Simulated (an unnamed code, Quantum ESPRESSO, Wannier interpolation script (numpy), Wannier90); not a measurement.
# ZrRu: spin Hall conductivity from Wannier functions, part 2 of 2

Aim: the intrinsic spin Hall conductivity of ZrRu and its change with filling.

Quantum ESPRESSO and Wannier90; PBE, plane waves, spinors with spin–orbit coupling; Wannier interpolation.

So far. Step 2 (Self-consistent run): The run, held to time reversal, converged; its Fermi energy lies at 19.02 eV on this program's zero.

### 7. Check of the interpolation

Level of this step: PBE plane-wave DFT on spinors with spin-orbit coupling, PseudoDojo norm-conserving fully relativistic potentials; Wannier interpolation (Wannier90).

Before any sum the model is held against the path.

Contents of w.win:

```
(the same file with)
geninterp = true
```

Started as:

```
> OMP_NUM_THREADS=1 postw90.x w > geninterp.out
```

Output:

```text
[excerpt: banners, tables of k-points and intermediate centres left out]
                                    SYSTEM
                                    ------
                              Lattice Vectors (Ang)
                    a_1     3.253000   0.000000   0.000000
                    a_2     0.000000   3.253000   0.000000
                    a_3     0.000000   0.000000   3.253000
                   Unit Cell Volume:      34.42328  (Ang^3)
                        Reciprocal-Space Vectors (Ang^-1)
                    b_1     1.931505   0.000000   0.000000
                    b_2     0.000000   1.931505   0.000000
                    b_3     0.000000   0.000000   1.931505
 *----------------------------------------------------------------------------*
 |   Site       Fractional Coordinate          Cartesian Coordinate (Ang)     |
 +----------------------------------------------------------------------------+
 | zr   1   0.50000   0.50000   0.50000   |    1.62650   1.62650   1.62650    |
 | ru   1   0.00000   0.00000   0.00000   |    0.00000   0.00000   0.00000    |
 *----------------------------------------------------------------------------*
 *-------------------------------- POSTW90 -----------------------------------*
 |  Number of Wannier Functions               :                36             |
 |  Number of electrons per state             :                 1             |
 |  Scissor shift applied to conduction bands :             0.000             |
 |  Number of valence bands                   :       not defined             |
 |  Fermi energy (eV)                         :             0.000             |
 |  Output verbosity (1=low, 5=high)          :                 1             |
 |  Timing Level (1=low, 5=high)              :                 1             |
[... cut ...]
 |  Global interpolation k-points defined     :                 F             |
 *----------------------------------------------------------------------------*
 *----------------------------------------------------------------------------*
 *------------------------Generic Band Interpolation--------------------------*
 |  Compute Properties at given k-points      :                 T             |
 |  Calculate band gradients                  :                 F             |
 |  Write data into a single file             :                 T             |
 *----------------------------------------------------------------------------*
 *---------------------------------- K-MESH ----------------------------------*
 +----------------------------------------------------------------------------+
 |                    Distance to Nearest-Neighbour Shells                    |
 |                    ------------------------------------                    |
 |          Shell             Distance (Ang^-1)          Multiplicity         |
 |          -----             -----------------          ------------         |
 +----------------------------------------------------------------------------+
 | The b-vectors are chosen automatically                                     |
 | The following shells are used:                       1                     |
 +----------------------------------------------------------------------------+
 |                        Shell   # Nearest-Neighbours                        |
 |                        -----   --------------------                        |
 |                          1               6                                 |
 +----------------------------------------------------------------------------+
 | Completeness relation is fully satisfied [Eq. (B1), PRB 56, 12847 (1997)]  |
 +----------------------------------------------------------------------------+
 |                  b_k Vectors (Ang^-1) and Weights (Ang^2)                  |
 |                  ----------------------------------------                  |
 |            No.         b_k(x)      b_k(y)      b_k(z)        w_b           |
 |            ---        --------------------------------     --------        |
 +----------------------------------------------------------------------------+
 |                           b_k Directions (Ang^-1)                          |
 |                           -----------------------                          |
 |            No.           x           y           z                         |
 |            ---        --------------------------------                     |
 +----------------------------------------------------------------------------+
 Reading restart information from file w.chk :
 written on   at 20:26:16 ... done
 *---------------------------------------------------------------------------*
 |                      Generic Band Interpolation routines                  |
 *---------------------------------------------------------------------------*
 |                                All done.                                  |
 *---------------------------------------------------------------------------*
 *===========================================================================*
 *===========================================================================*
 All done: postw90 exiting
```

Wannier model against the run's bands. The electronic bands at the labelled points (eV, zero at the Fermi level; # counts the bands kept):

| point | #9 | #10 | #11 | #12 | #13 | #14 | #15 | #16 |
| --- | --- | --- | --- | --- | --- | --- | --- | --- |
| Γ | -1.62 | -1.62 | -1.44 | -1.44 | 1.84 | 1.84 | 1.84 | 1.84 |
| halfway | -1.59 | -1.59 | -1.22 | -1.22 | 0.60 | 0.60 | 2.15 | 2.15 |
| X | -1.54 | -1.54 | -1.04 | -1.04 | -0.82 | -0.82 | 1.08 | 1.08 |
| halfway | -2.04 | -2.04 | -0.65 | -0.65 | 0.54 | 0.54 | 0.98 | 0.98 |
| M | 0.10 | 0.10 | 0.69 | 0.69 | 1.65 | 1.65 | 1.66 | 1.66 |
| halfway | -1.77 | -1.77 | -1.35 | -1.35 | 1.16 | 1.16 | 1.35 | 1.35 |
| Γ | -1.62 | -1.62 | -1.44 | -1.44 | 1.84 | 1.84 | 1.84 | 1.84 |
| halfway | -2.54 | -2.54 | -2.49 | -2.49 | 1.82 | 1.82 | 1.83 | 1.83 |
| R | -1.80 | -1.80 | -1.80 | -1.80 | 0.18 | 0.18 | 0.18 | 0.18 |
| halfway | -2.02 | -2.02 | -0.95 | -0.95 | 0.66 | 0.66 | 1.27 | 1.27 |
| X | -1.54 | -1.54 | -1.04 | -1.04 | -0.82 | -0.82 | 1.08 | 1.08 |

The same for DFT:

| point | #9 | #10 | #11 | #12 | #13 | #14 | #15 | #16 |
| --- | --- | --- | --- | --- | --- | --- | --- | --- |
| Γ | -1.62 | -1.62 | -1.44 | -1.44 | 1.84 | 1.84 | 1.84 | 1.84 |
| X | -1.54 | -1.54 | -1.04 | -1.04 | -0.82 | -0.82 | 1.08 | 1.08 |
| M | 0.10 | 0.10 | 0.69 | 0.69 | 1.65 | 1.65 | 1.66 | 1.66 |
| Γ | -1.62 | -1.62 | -1.44 | -1.44 | 1.84 | 1.84 | 1.84 | 1.84 |
| R | -1.80 | -1.80 | -1.80 | -1.80 | 0.18 | 0.18 | 0.18 | 0.18 |
| X | -1.54 | -1.54 | -1.04 | -1.04 | -0.82 | -0.82 | 1.08 | 1.08 |

Numbers from this step:

```yaml
miss_along_the_path_near_the_fermi_energy_r_m_s: 0.0237 eV
miss_along_the_path_near_the_fermi_energy_largest: 0.1493 eV
```

### 8. Sums over the zone

Now the model is summed over the zone. Several meshes show the convergence; the finer ones use the symmetry of the state to skip equivalent points.

A script takes Wannier90's subspace and gauge as they are, with no iterations of its own, and reads the exact spin matrices. Pairs of states closer than 0.02 eV are damped in the spin and orbital sums (the key broadening serves the optics alone). Meshes are rounded to multiples of the Wannier mesh, and the results are averaged over the point group, which imposes its zeros and equalities. 

Contents of berry.in:

```
seed = w
model = wannier90
reduce_mesh = true
fermi_energy = 19.01766
temperature = 300
threads = 2
electrons = 12
meshes = 24 24 24  52 52 52  76 76 76
outer_window = 12.14 58.05
frozen_window = 12.14 22.02
broadening = 0.05
```

Started as:

```
> python berry.py berry.in
```

Output:

```text
Wannier interpolation of Berry-phase quantities

 bands 74, functions 36, k-points 64 (4 4 4), neighbours 6
 states in the outer window: 62 to 72; frozen: 16 to 20
 subspace: Omega_I = 33.4008 A^2 [...]; least singular value of the projections 3.28e-02; [...]; share on the trial orbitals 0.9662
 total spread 56.2857 A^2
   n      centre (A)                     spread (A^2)
   1    1.6265    1.6265    1.6265     2.4328
   2    1.6265    1.6265    1.6265     2.4328
   3    1.6265    1.6265    1.6265     2.4855
   4    1.6265    1.6265    1.6265     2.4855
   5    1.6265    1.6265    1.6265     2.4855
   6    1.6265    1.6265    1.6265     2.4855
[...]
sums are averaged over 96 operations of the point group (48 with time reversal)
 Fermi level of the model for 12 electrons at 300 K: 19.0904 eV (+73 meV from the typed one)
 model ready after 5 s

 anomalous Hall conductivity at the Fermi level (S/cm)
   mesh            T = 0: yz          zx          xy    |  T: yz          zx          xy       seconds   points summed
   24   24   24          0.0         0.0         0.0  |         0.0         0.0         0.0      19.8     13824
   52   52   52          0.0         0.0         0.0  |         0.0         0.0         0.0       8.8      5376
   76   76   76          0.0         0.0         0.0  |         0.0         0.0         0.0      18.4     14080
 mesh 24 24 24: spin Hall z:xy x:yz y:zx     119.0     119.0     119.0; orbital    3568.6    3568.6    3568.6; Nernst   0.000   0.000   0.000
 mesh 52 52 52: spin Hall z:xy x:yz y:zx      94.6      94.6      94.6; orbital    3599.1    3599.1    3599.1; Nernst   0.000   0.000   0.000
 mesh 76 76 76: spin Hall z:xy x:yz y:zx     110.2     110.2     110.2; orbital    3547.5    3547.5    3547.5; Nernst   0.000   0.000   0.000
 largest part removed by the averaging on the shifted mesh 24 24 24 (noise of model and mesh): ahc 0, shc 11, ohc 110

 at the Fermi level, T = 300 K: states below 12.000, density of states 0.514 /eV a cell
[...]
plasma energies xx yy zz (eV):    4.827    4.827    4.827
[...]
spin Hall conductivity ((hbar/e) S/cm); rows current, columns field
   x         0.0        0.0        0.0
             0.0        0.0      110.2
             0.0     -110.2        0.0
   y         0.0        0.0     -110.2
             0.0        0.0        0.0
           110.2        0.0        0.0
   z         0.0      110.2        0.0
          -110.2        0.0        0.0
             0.0        0.0        0.0
 orbital (atom-centred) Hall conductivity ((hbar/e) S/cm); rows current, columns field
   x         0.0        0.0        0.0
             0.0        0.0     3547.5
             0.0    -3547.5        0.0
   y         0.0        0.0    -3547.5
             0.0        0.0        0.0
          3547.5        0.0        0.0
   z         0.0     3547.5        0.0
         -3547.5        0.0        0.0
             0.0        0.0        0.0
[...]
done after 52 s
```

It took 53 s on 2 threads; peak memory 0.34 GiB.

Counting electrons on the dense mesh moves the Fermi energy by +73 meV from the typed one; the mesh and smearing of the self-consistent run and the miss of the model all enter. All sums of the script use the moved value.

The model follows the run's bands within 1.5 eV of the Fermi energy to 24 meV r.m.s. and 149 meV at worst, inside the 50 and 400 meV that were set as limits.

On the meshes from coarse to fine the spin Hall component z:xy at 300 K reads 119, 95 and 110 (hbar/e) S/cm. The last step changes it by about 14 %, so the sum is not converged.

T = 300 K, mesh [76, 76, 76]. Spin Hall conductivity, z:xy = x:yz = y:zx against shift of the Fermi energy, zero at the neutral filling:

shift of the Fermi energy (eV), spin Hall conductivity, z:xy = x:yz = y:zx ((hbar/e) S/cm) and a bar:
```
    -1.50        314 ########
    -1.40        197 #####
    -1.30        175 ####
    -1.20        155 ###
    -1.10        129 ##
    -1.00        113 ##
    -0.90        100 #
    -0.80         76 #
    -0.65         63 
    -0.55         59 
    -0.45         59 
    -0.35         61 
    -0.25         66 
    -0.15         74 #
    -0.05         96 #
     0.00        110 ##
     0.05        140 ###
     0.15        138 ###
     0.25        154 ###
     0.35        303 ########
     0.45        974 ##############################
     0.55        801 ########################
     0.65        554 ################
     0.80        481 ##############
     0.90        494 ##############
     1.00        505 ###############
     1.10        531 ###############
     1.20        441 #############
     1.30        321 #########
     1.40        191 ####
     1.50        175 ####
```

Lorentzian half width 0.05 eV; sound only where both levels lie in the frozen window. The interband conductivity, Re xx = Re yy = Re zz by photon energy:

| photon energy (eV) | interband conductivity, Re xx = Re yy = Re zz (S/cm) |
| --- | --- |
| 0.0000 | 442 |
| 0.2500 | 869 |
| 0.5000 | 2609 |
| 0.7500 | 3981 |
| 1.0000 | 4115 |
| 1.2500 | 4897 |
| 1.5000 | 6502 |
| 1.7500 | 6381 |
| 2.0000 | 6463 |
| 2.2500 | 6881 |
| 2.5000 | 7831 |
| 2.7500 | 8542 |
| 3.0000 | 10166 |
| 3.2500 | 11649 |
| 3.5000 | 11876 |
| 3.7500 | 11115 |
| 4.0000 | 10006 |
| 4.2500 | 10093 |
| 4.5000 | 9296 |
| 4.7500 | 8832 |
| 5.0000 | 7907 |
| 5.2500 | 8318 |
| 5.5000 | 11224 |
| 5.7500 | 9232 |
| 6.0000 | 8217 |

### 9. Spin Hall conductivity by postw90

postw90 gives one component by its own formula, as a check of size and sign.

Contents of w.win:

```
(the same file with)
berry = true
berry_task = shc
shc_method = qiao
berry_kmesh = 12 12 12
shc_alpha = 1
shc_beta = 2
shc_gamma = 3
kubo_adpt_smr = false
kubo_smr_fixed_en_width = 0.05
fermi_energy_min = 18.0177
fermi_energy_max = 20.0177
fermi_energy_step = 0.1
```

Started as:

```
> OMP_NUM_THREADS=1 mpirun -n 2 postw90.x w > shc.out
```

Output:

```text
[excerpt: banners, tables of k-points and intermediate centres left out]
                                    SYSTEM
                                    ------
                              Lattice Vectors (Ang)
                    a_1     3.253000   0.000000   0.000000
                    a_2     0.000000   3.253000   0.000000
                    a_3     0.000000   0.000000   3.253000
                   Unit Cell Volume:      34.42328  (Ang^3)
                        Reciprocal-Space Vectors (Ang^-1)
                    b_1     1.931505   0.000000   0.000000
                    b_2     0.000000   1.931505   0.000000
                    b_3     0.000000   0.000000   1.931505
 *----------------------------------------------------------------------------*
 |   Site       Fractional Coordinate          Cartesian Coordinate (Ang)     |
 +----------------------------------------------------------------------------+
 | zr   1   0.50000   0.50000   0.50000   |    1.62650   1.62650   1.62650    |
 | ru   1   0.00000   0.00000   0.00000   |    0.00000   0.00000   0.00000    |
 *----------------------------------------------------------------------------*
 *-------------------------------- POSTW90 -----------------------------------*
 |  Number of Wannier Functions               :                36             |
 |  Number of electrons per state             :                 1             |
 |  Scissor shift applied to conduction bands :             0.000             |
 |  Number of valence bands                   :       not defined             |
 |  Fermi energy     :      21 steps from   18.018 to   20.018 eV             |
 |  Output verbosity (1=low, 5=high)          :                 1             |
 |  Timing Level (1=low, 5=high)              :                 1             |
[... cut ...]
 +----------------------------------------------------------------------------+
 | Completeness relation is fully satisfied [Eq. (B1), PRB 56, 12847 (1997)]  |
 +----------------------------------------------------------------------------+
 |                  b_k Vectors (Ang^-1) and Weights (Ang^2)                  |
 |                  ----------------------------------------                  |
 |            No.         b_k(x)      b_k(y)      b_k(z)        w_b           |
 |            ---        --------------------------------     --------        |
 +----------------------------------------------------------------------------+
 |                           b_k Directions (Ang^-1)                          |
 |                           -----------------------                          |
 |            No.           x           y           z                         |
 |            ---        --------------------------------                     |
 +----------------------------------------------------------------------------+
 Reading restart information from file w.chk :
 written on   at 20:26:16 ... done
 Reading overlaps from w.mmn in get_AA_R
 Reading spin matrices from w.spn in get_SS_R : Created
 Reading spin matrices from w.spn in get_SHC_R : Created
 Reading overlaps from w.mmn in get_SHC_R
 Properties calculated in module  b e r r y
   * Spin Hall Conductivity
     Qiao's SHC (Phys.Rev.B 98.214402)
     Fermi energy scan
 Calculation started
 Interpolation grid: 12 12 12
 Using fixed smearing
       fixed smearing width    0.050 eV
 Output data files related to Spin Hall conductivity:
   * w-shc-fermiscan.dat
 All done: postw90 exiting
```

T = 0 K, mesh [12, 12, 12]. The spin Hall conductivity, z:xy by shift of the Fermi energy, zero at the Fermi energy typed for the model:

| shift of the Fermi energy (eV) | spin Hall conductivity, z:xy ((hbar/e) S/cm) |
| --- | --- |
| -1.000 | 96.7 |
| -0.900 | 81.8 |
| -0.800 | 102 |
| -0.700 | 94.1 |
| -0.600 | 105 |
| -0.500 | 108 |
| -0.400 | 87 |
| -0.300 | -252 |
| -0.200 | 121 |
| -0.100 | 120 |
| 0.000 | 112 |
| 0.100 | 108 |
| 0.200 | 191 |
| 0.300 | 427 |
| 0.400 | 591 |
| 0.500 | 1735 |
| 0.600 | 377 |
| 0.700 | 388 |
| 0.800 | 298 |
| 0.900 | 725 |
| 1.000 | 331 |

The scan is centred on the Fermi energy typed for the model. At zero temperature and on this coarse mesh it is a rough check: at zero shift it gives 112, and the dense sum at 300 K gave 110 for this component, at a Fermi energy moved by +73 meV. The two also damp close pairs of states differently (0.05 and 0.02 eV), which matters where spin–orbit splittings are that small.

### 10. Summary of results

```
spin Hall conductivity z:xy (spin:current,field) at 300 K : 110 (hbar/e) S/cm
Wannier functions                                         : 36, miss along the path 24 meV r.m.s. near the Fermi energy
```

What this shows: The spin Hall conductivity z:xy is 110 (hbar/e) S/cm (in doubt, see below). Within ±1.0 eV this spin Hall component is largest in size, about 1021, with the Fermi energy shifted by 0.50 eV; away from zero shift the mesh wasn't checked. In doubt: the spin Hall value (not converged in the mesh). Only the intrinsic part is computed; wherever there are carriers, scattering adds side-jump and skew parts of either sign.

[Logs and program files are shortened in this print: banners, set-up blocks, solver, clock and traceback lines can be left out without a mark of their own.]

[Logs are printed without paths, hosts, clocks, repeated set-up lines and the standing remarks that a program may print on its own settings, such as how far it seeks lower states.]

[Hosts, paths, dates, database ids (printed as entryN), source tags and the programs' standing remarks are cut or masked in the printed files.]

[Where a cell is said to come from a database of computed structures, the database is the Materials Project.]

[Lattice constants of own cells that a recipe calls measured were typed without a cited source.]

[This study's Quantum ESPRESSO runs used version 7.5.]
